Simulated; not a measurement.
# CoCu2SnS4: unfolded bands, part 2 of 3

How much of the parent's band structure survives the superstructure in CoCu2SnS4? Spin–orbit coupling is left out of the bands unless a step names it.

DFT, LDA, plane-wave PAW, default files, scalar-relativistic.

So far: The structure; Unfolding onto the small cell.

**2. Unfolding onto the small cell (continued)**

Peaks of A(k,E) at the labelled points: for each region the eleven nearest the zero at most, each over 6 % of that point's highest, and the highest may be left out; weight and spread sum the levels within three half widths or 0.3 eV, so near peaks share levels. Peaks of the spectral function, the first 40 of 62 rows:

| point | weight on | E (eV) | A (1/eV) | weight near the peak | rms spread of levels (eV) |
| --- | --- | --- | --- | --- | --- |
| Γ | total | -4.2 | 6.593 | 4.349 | 0.128 |
| Γ | total | -3.56 | 2.012 | 1.351 | 0.207 |
| Γ | total | -2.34 | 3.956 | 2.336 | 0.1 |
| Γ | total | -1.08 | 1.518 | 0.978 | 0.168 |
| Γ | total | 0.14 | 7.038 | 4.193 | 0.159 |
| Γ | total | 0.82 | 5.126 | 2.834 | 0.153 |
| Γ | total | 3.78 | 2.462 | 1.559 | 0.142 |
| Γ | total | 5.08 | 4.127 | 2.761 | 0.147 |
| X | total | -5.8 | 1.998 | 0.978 | 0.051 |
| X | total | -5.12 | 0.873 | 0.363 | 0.156 |
| X | total | -4.02 | 5.115 | 4.001 | 0.187 |
| X | total | -2.28 | 6.48 | 3.962 | 0.151 |
| X | total | -1.7 | 2.805 | 1.963 | 0.223 |
| X | total | -0.66 | 0.973 | 0.555 | 0.174 |
| X | total | 0.2 | 1.51 | 0.706 | 0.048 |
| X | total | 1.46 | 0.91 | 0.518 | 0.142 |
| X | total | 2.06 | 2.537 | 2.102 | 0.212 |
| X | total | 2.32 | 2.444 | 1.843 | 0.148 |
| X | total | 4.1 | 1.741 | 1.197 | 0.168 |
| U | total | -4.06 | 3.464 | 2.355 | 0.171 |
| U | total | -2.18 | 5.054 | 4.653 | 0.236 |
| U | total | -1.84 | 3.705 | 3.553 | 0.224 |
| U | total | -0.76 | 1.129 | 0.866 | 0.296 |
| U | total | -0.38 | 0.798 | 0.564 | 0.219 |
| U | total | 0.16 | 1.006 | 0.483 | 0.09 |
| U | total | 0.7 | 0.463 | 0.125 | 0 |
| U | total | 1.34 | 0.615 | 0.337 | 0.097 |
| U | total | 1.44 | 0.613 | 0.337 | 0.097 |
| U | total | 2.94 | 2.443 | 1.609 | 0.12 |
| U | total | 4 | 0.565 | 0.26 | 0.071 |
| K | total | -4.06 | 3.87 | 2.655 | 0.219 |
| K | total | -3.66 | 1.823 | 2.302 | 0.178 |
| K | total | -2.54 | 3.516 | 2.55 | 0.154 |
| K | total | -2.24 | 4.203 | 4.146 | 0.258 |
| K | total | -1.58 | 2.732 | 2.383 | 0.251 |
| K | total | -1.26 | 2.239 | 2.088 | 0.246 |
| K | total | -1.04 | 2.288 | 1.598 | 0.189 |
| K | total | -0.04 | 1.298 | 0.603 | 0.126 |
| K | total | 1.2 | 0.554 | 0.318 | 0.12 |
| K | total | 3.04 | 2.469 | 1.524 | 0.117 |

The DOS has structure finer than the step of the table below, so its rows give means over 1 eV, whole bins alone (the curve runs from -23.6 to 4.97 eV). Peaks (eV: height): total -22.1: 60, -13.1: 13.5, -4.0: 27.6, -2.2: 24.3; Cu 3d -4.0: 8.72, -2.4: 20.2; S 3p -7.9: 3.65, -5.6: 6.11, -4.0: 15.8, -3.6: 5.85; Co 3d -2.2: 6.61, -0.5: 3.67, 0.1: 5.21, 0.3: 3.33; Sn 5p -13.1: 1.05, -5.6: 0.821, 3.1: 2.71, 3.4: 3.09.

* holds the states left over by the projection beside any projected weight of its own, shared among the starred shells. DOS against E, zero at the Fermi level; means over each step; 7 of 12 lines; values in states/eV/cell:

| E (eV) | total | Cu 3d | S 3p | Co 3d | Sn 5p | S 3s | Sn 5s |
| --- | --- | --- | --- | --- | --- | --- | --- |
| -23 | 0 | 0 | 0 | 0 | 0 | 0 | 0 |
| -22 | 10.0 | 2.6e-4 | 0.0330 | 9.5e-5 | 8.0e-4 | 0.0296 | 0 |
| -21 | 0 | 0 | 0 | 0 | 0 | 0 | 0 |
| -20 | 0 | 0 | 0 | 0 | 0 | 0 | 0 |
| -19 | 0 | 0 | 0 | 0 | 0 | 0 | 0 |
| -18 | 0 | 0 | 0 | 0 | 0 | 0 | 0 |
| -17 | 0 | 0 | 0 | 0 | 0 | 0 | 0 |
| -16 | 0 | 0 | 0 | 0 | 0 | 0 | 0 |
| -15 | 0.0387 | 5.0e-5 | 4.1e-4 | 2.5e-5 | 2.3e-4 | 0.0232 | 0.00461 |
| -14 | 2.36 | 0.0228 | 0.0452 | 0.0107 | 0.0577 | 1.65 | 0.288 |
| -13 | 5.60 | 0.104 | 0.0188 | 0.0422 | 0.450 | 4.60 | 0.0356 |
| -12 | 0 | 0 | 0 | 0 | 0 | 0 | 0 |
| -11 | 0 | 0 | 0 | 0 | 0 | 0 | 0 |
| -10 | 0 | 0 | 0 | 0 | 0 | 0 | 0 |
| -9 | 0 | 0 | 0 | 0 | 0 | 0 | 0 |
| -8 | 2.00 | 0.0508 | 0.817 | 0.0204 | 0.00296 | 0.235 | 0.821 |
| -7 | 0 | 0 | 0 | 0 | 0 | 0 | 0 |
| -6 | 3.37 | 0.156 | 2.25 | 0.0719 | 0.352 | 0.0375 | 0.00273 |
| -5 | 5.65 | 0.703 | 3.68 | 0.270 | 0.408 | 0.0839 | 0.0138 |
| -4 | 12.9 | 3.45 | 7.64 | 1.14 | 0.348 | 0.0343 | 0.00957 |
| -3 | 2.76 | 1.99 | 0.120 | 0.560 | 0.0224 | 0.0101 | 0.0230 |
| -2 | 14.5 | 9.71 | 1.42 | 2.65 | 0.178 | 0.175 | 0.0791 |
| -1 | 7.87 | 2.97 | 2.27 | 2.05 | 0.121 | 0.144 | 0.0474 |
| 0 | 4.31 | 0.482 | 1.05 | 2.40 | 0.0811 | 0.0651 | 0.0363 |
| 1 | 2.18 | 0.118 | 0.973 | 0.437 | 0.0233 | 0.0739 | 0.411 |
| 2 | 0.703 | 0.0270 | 0.271 | 0.0403 | 0.123 | 0.0302 | 0.120 |
| 3 | 4.17 | 0.0627 | 0.677 | 0.0789 | 1.89 | 0.350 | 0.0160 |
| 4 | 3.14 | 0.0257 | 0.575 | 0.0566 | 0.856 | 0.173 | 0.0212 |

Sums over each group's atoms; a table of it gives point samples, which can step over narrow peaks. The DOS of the group by E, zero at the Fermi level; 7 of 9 lines; values in states/eV:

| E (eV) | Cu2: Cu 3d | S5: S 3p | Co4: Co 3d | S5: S 3s | Sn1: Sn 5p | Sn1: Sn 5s | Cu2: Cu 4s |
| --- | --- | --- | --- | --- | --- | --- | --- |
| -23 | 0 | 0 | 0 | 0 | 0 | 0 | 0 |
| -22 | 3.3e-4 | 0.0417 | 1.2e-4 | 0.0186 | 7.8e-4 | 8.5e-6 | 8.2e-4 |
| -21 | 0 | 0 | 0 | 0 | 0 | 0 | 0 |
| -20 | 0 | 0 | 0 | 0 | 0 | 0 | 0 |
| -19 | 0 | 0 | 0 | 0 | 0 | 0 | 0 |
| -18 | 0 | 0 | 0 | 0 | 0 | 0 | 0 |
| -17 | 0 | 0 | 0 | 0 | 0 | 0 | 0 |
| -16 | 0 | 0 | 0 | 0 | 0 | 0 | 0 |
| -15 | 0 | 0 | 0 | 0 | 0 | 0 | 0 |
| -14 | 0.0440 | 0.0989 | 0.0200 | 2.88 | 0.0461 | 0.609 | 0.299 |
| -13 | 0.172 | 0.0146 | 0.0681 | 6.77 | 0.617 | 0.0179 | 0.114 |
| -12 | 0 | 0 | 0 | 0 | 0 | 0 | 0 |
| -11 | 0 | 0 | 0 | 0 | 0 | 0 | 0 |
| -10 | 0 | 0 | 0 | 0 | 0 | 0 | 0 |
| -9 | 0 | 0 | 0 | 0 | 0 | 0 | 0 |
| -8 | 0.164 | 2.75 | 0.0664 | 0.762 | 0.0104 | 2.74 | 0.0898 |
| -7 | 0 | 0 | 0 | 0 | 0 | 0 | 0 |
| -6 | 0.0512 | 1.43 | 0.0273 | 0.0159 | 0.298 | 0.00161 | 0.234 |
| -5 | 0.562 | 3.02 | 0.227 | 0.0832 | 0.344 | 0.0174 | 0.222 |
| -4 | 6.95 | 12.6 | 1.57 | 0.0291 | 0.413 | 0.0106 | 0.0726 |
| -3 | 0 | 0 | 0 | 0 | 0 | 0 | 0 |
| -2 | 6.76 | 1.26 | 2.32 | 0.180 | 0.144 | 0.0645 | 0.0527 |
| -1 | 2.64 | 2.22 | 1.60 | 0.114 | 0.0816 | 0.0536 | 0.0328 |
| 0 | 0.408 | 0.993 | 2.93 | 0.0974 | 0.145 | 0.0697 | 0.0227 |
| 1 | 0.0502 | 0.618 | 0.0804 | 0.0683 | 0.0131 | 0.331 | 0.0290 |
| 2 | 6.7e-4 | 0.00222 | 4.6e-4 | 0.00159 | 0.0101 | 1.7e-5 | 4.3e-6 |
| 3 | 0.0780 | 0.816 | 0.0837 | 0.476 | 2.35 | 0.0164 | 0.282 |
| 4 | 0.0259 | 0.604 | 0.0582 | 0.163 | 0.923 | 0.0232 | 0.304 |

Simulated valence spectra by photon energy, shown to 13 eV, since a deeper line would dwarf them at some energies; the 100 % can be that line's tail at the edge; this run's widths, added to any smearing of the DOS itself: Gaussian 0.45 eV, Lorentzian 0.1 eV. Intensity against binding energy, zero at the Fermi level; values in % of the maximum within 13 eV:

| binding energy (eV) | 21.2 eV | 150 eV | 1486.7 eV | 5950 eV |
| --- | --- | --- | --- | --- |
| -1.0 | 0.379 | 0.439 | 0.460 | 0.164 |
| -0.5 | 0.856 | 1.00 | 0.989 | 0.348 |
| 0.0 | 7.30 | 8.27 | 7.55 | 2.53 |
| 0.5 | 22.3 | 24.5 | 23.0 | 7.45 |
| 1.0 | 30.3 | 33.0 | 34.1 | 11.4 |
| 1.5 | 36.6 | 49.2 | 51.6 | 16.7 |
| 2.0 | 34.6 | 69.9 | 70.4 | 19.1 |
| 2.5 | 32.7 | 85.7 | 85.8 | 20.2 |
| 3.0 | 5.60 | 10.0 | 10.1 | 2.63 |
| 3.5 | 26.2 | 13.0 | 15.2 | 4.75 |
| 4.0 | 93.8 | 47.7 | 56.2 | 17.8 |
| 4.5 | 65.5 | 27.3 | 35.4 | 16.2 |
| 5.0 | 36.1 | 11.3 | 18.0 | 12.8 |
| 5.5 | 44.9 | 10.9 | 20.7 | 18.8 |
| 6.0 | 20.3 | 4.23 | 8.91 | 9.01 |
| 6.5 | 2.27 | 0.626 | 1.21 | 1.20 |
| 7.0 | 0.823 | 0.325 | 0.695 | 0.911 |
| 7.5 | 2.70 | 0.900 | 3.82 | 8.47 |
| 8.0 | 12.3 | 3.73 | 18.0 | 42.0 |
| 8.5 | 1.28 | 0.431 | 1.78 | 3.84 |
| 9.0 | 0.286 | 0.139 | 0.409 | 0.643 |
| 9.5 | 0.181 | 0.105 | 0.303 | 0.410 |
| 10.0 | 0.134 | 0.0902 | 0.287 | 0.371 |
| 10.5 | 0.107 | 0.0846 | 0.313 | 0.411 |
| 11.0 | 0.0880 | 0.0872 | 0.387 | 0.533 |
| 11.5 | - | 0.104 | 0.560 | 0.816 |
| 12.0 | - | 0.164 | 1.05 | 1.62 |
| 12.5 | - | 0.743 | 5.43 | 8.69 |

Maxima picked by a test of local sharpness, so broad peaks and shoulders can be missing; peaks within 0.45 eV of a curve's cut are left out. Valence peaks, by row:

| photon energy (eV) | binding energy (eV) | height (% of the maximum within 13 eV) | main shell | its share (%) |
| --- | --- | --- | --- | --- |
| 21.2 | 7.95 | 12.97 | S 3p | 97.42 |
| 21.2 | 5.55 | 45.52 | S 3p | 89.52 |
| 21.2 | 4.1 | 100 | S 3p | 86.07 |
| 21.2 | 2.3 | 39.87 | Cu 3d | 62.33 |
| 21.2 | 1.45 | 36.69 | S 3p | 60.15 |
| 150 | 13.2 | 11.73 | S 3s | 86.13 |
| 150 | 4.1 | 50.34 | Cu 3d | 56.51 |
| 150 | 2.35 | 100 | Cu 3d | 80.13 |
| 1487 | 22.1 | 591.4 | Sn 4d | 99.87 |
| 1487 | 13.2 | 89.13 | S 3s | 91.38 |
| 1487 | 7.95 | 19.04 | Sn 5s | 53.4 |
| 1487 | 5.55 | 20.81 | S 3p | 47.24 |
| 1487 | 4.1 | 59.58 | Cu 3d | 49.24 |
| 1487 | 2.35 | 100 | Cu 3d | 82.64 |
| 5950 | 22.1 | 316.6 | Sn 4d | 99.65 |
| 5950 | 13.2 | 145 | S 3s | 91.43 |
| 5950 | 7.95 | 44.41 | Sn 5s | 78.52 |
| 5950 | 5.55 | 19.26 | Cu 4s | 29.38 |
| 5950 | 4.15 | 19.79 | S 3p | 35.02 |
| 5950 | 2.3 | 24.01 | Cu 3d | 57.16 |

The intensity has structure finer than the step of the table below, so its rows give means over 2 eV, whole bins alone (the curve runs from -23.6 to 1.38 eV). Peaks (eV: height): Cu L-alpha -2.2: 99.9; Co L-alpha -4.1: 41.9, -2.0: 99.8; S K-beta -4.2: 99.9, -1.2: 34.1; S K-beta, E along x -4.2: 100, -1.2: 34.1; S K-beta, E along y -4.2: 100, -1.2: 34.1.

Shapes are the site's partial DOS without matrix elements, which overweights lines from ligand s bands. Intensity against emission energy less the core level's binding energy, zero at the Fermi level; means over each step; values in % of the unpolarised maximum:

| emission energy less the core level's binding energy (eV) | Cu L-alpha | Co L-alpha | S K-beta | S K-beta, E along x | S K-beta, E along y | S K-beta, E along z | S L2,3 |
| --- | --- | --- | --- | --- | --- | --- | --- |
| -22 | 0.0684 | 0.0654 | 0.338 | 0.335 | 0.335 | 0.344 | 0.302 |
| -20 | 0.0845 | 0.0801 | 0.150 | 0.150 | 0.150 | 0.150 | 0.0280 |
| -18 | 0.111 | 0.105 | 0.182 | 0.182 | 0.182 | 0.181 | 0.0566 |
| -16 | 0.167 | 0.161 | 0.276 | 0.277 | 0.277 | 0.275 | 0.355 |
| -14 | 0.723 | 0.932 | 0.780 | 0.778 | 0.778 | 0.782 | 46.6 |
| -12 | 0.566 | 0.627 | 0.687 | 0.683 | 0.683 | 0.695 | 15.2 |
| -10 | 0.517 | 0.473 | 1.49 | 1.47 | 1.47 | 1.52 | 0.133 |
| -8 | 1.31 | 1.31 | 8.84 | 8.63 | 8.63 | 9.26 | 2.33 |
| -6 | 6.19 | 6.90 | 37.4 | 37.6 | 37.6 | 37.0 | 0.888 |
| -4 | 32.4 | 33.2 | 73.5 | 73.5 | 73.5 | 73.5 | 0.757 |
| -2 | 75.4 | 83.5 | 26.9 | 26.9 | 26.9 | 26.9 | 2.67 |
| 0 | 15.2 | 43.3 | 15.5 | 16.0 | 16.0 | 14.0 | 0.759 |

Window up to 5.0 eV. Shell moments, by row:

| element | shell | occupied states an atom | centre of occupied part (eV) | rms width of occupied part (eV) | centre up to the window's top (eV) | rms width up to the window's top (eV) |
| --- | --- | --- | --- | --- | --- | --- |
| Sn | 5s | 1.336 | -8.605 | 3.652 | -5.493 | 5.566 |
| Sn | 5p | 1.967 | -6.526 | 4.222 | -0.5473 | 5.489 |
| Sn | 4d | 9.992 | -22.03 | 1.093 | -22.02 | 1.234 |
| Cu | 4s | 0.6335 | -7.786 | 4.31 | -2.35 | 6.728 |
| Cu | 4p* | 0.238 | -2.43 | 1.869 | 2.684 | 2.762 |
| Cu | 3d | 9.746 | -2.553 | 1.434 | -2.475 | 1.535 |
| Co | 4s | 0.596 | -7.288 | 4.258 | -1.781 | 6.538 |
| Co | 4p* | 0.2444 | -2.525 | 2.043 | 2.639 | 2.836 |
| Co | 3d | 7.733 | -2.127 | 1.654 | -1.539 | 1.894 |
| S | 3s | 1.76 | -12.47 | 3.023 | -11 | 5.38 |
| S | 3p | 4.715 | -4.024 | 2.001 | -3.065 | 2.994 |

Shapes are the site's partial DOS without matrix elements, which overweights lines from ligand s bands. Emission peaks, by row:

| line | energy (eV) | height (%) |
| --- | --- | --- |
| Cu L-alpha | -4.05 | 38.08 |
| Cu L-alpha | -2.25 | 100 |
| Co L-alpha | -4.1 | 41.92 |
| Co L-alpha | -2.05 | 100 |
| S K-beta | -7.9 | 12.34 |
| S K-beta | -4.2 | 100 |
| S K-beta | -1.25 | 34.13 |
| S K-beta, E along x | -7.9 | 11.99 |
| S K-beta, E along x | -4.2 | 100.4 |
| S K-beta, E along x | -1.2 | 34.07 |
| S K-beta, E along y | -7.9 | 11.99 |
| S K-beta, E along y | -4.2 | 100.4 |
| S K-beta, E along y | -1.2 | 34.07 |
| S K-beta, E along z | -7.9 | 13.05 |
| S K-beta, E along z | -4.2 | 99.24 |
| S K-beta, E along z | -1.35 | 34.46 |
| S L2,3 | -13.2 | 100 |
| S L2,3 | -7.95 | 5.092 |

The spectra weight each projected shell by its atomic cross section (Dirac–Hartree–Slater) and angular factor, for linear light with the analyser at 10° from the polarisation. Broadening, on top of any smearing of the DOS itself: a Gaussian of 0.45 eV and a Lorentzian of 0.1 eV plus 0 times the binding energy (full widths), Fermi edge at 300 K. Curves are cut 10 eV under the photon energy, above any shell that the free atom's threshold puts out of reach, or at the lower edge of the window: 11.2 eV at 21.2 eV, 23.6 eV at 150 eV, 23.6 eV at 1486.7 eV and 23.6 eV at 5950 eV. A star in tables and legends marks shells that hold the states left over by the projection (1.0 % of the filled ones), a stand-in for orbitals that the files don't project on. Dipole terms alone, which is rough above 3 keV; no background, satellites or final-state effects.

How the area divides among the shells (%):

| shell | 21.2 eV | 150 eV | 1486.7 eV | 5950 eV |
| --- | --- | --- | --- | --- |
| Sn 5s | 0.0 | 0.3 | 1.5 | 7.9 |
| Sn 5p | 3.5 | 0.1 | 1.2 | 3.8 |
| Sn 4d | 0.0 | 0.4 | 52.9 | 42.9 |
| Cu 4s | 0.1 | 0.2 | 0.7 | 2.6 |
| Cu 3d | 16.4 | 58.5 | 19.2 | 4.9 |
| Co 3d | 5.7 | 23.1 | 4.8 | 1.1 |
| S 3s | 0.0 | 5.0 | 12.9 | 32.0 |
| S 3p | 74.1 | 12.4 | 6.4 | 3.2 |

At the Fermi level the DOS is 3.87 states/eV a cell, and on the broadened curves Co 3d holds 57 % of the total there.

Cost of the run (SCF, states at listed k-points, bands and DOS, LDA, spin-polarised, CoCu2SnS4, 8 atoms, k-mesh 6×6×6, cutoff 420 eV, dense mesh 10×10×10): 66 s of wall time on 4 threads of Intel Xeon Platinum 8488C (Sapphire Rapids), shared host.

(Continued in part 3 of 3.)

[Hosts, paths, dates, database ids (printed as entryN), source tags and the programs' standing remarks are cut or masked in the printed files.]

[Maps of the electrostatic potential energy from the program leave out the sawtooth potential of an applied field or a dipole correction, so their vacuum need not be flat; work functions include it.]
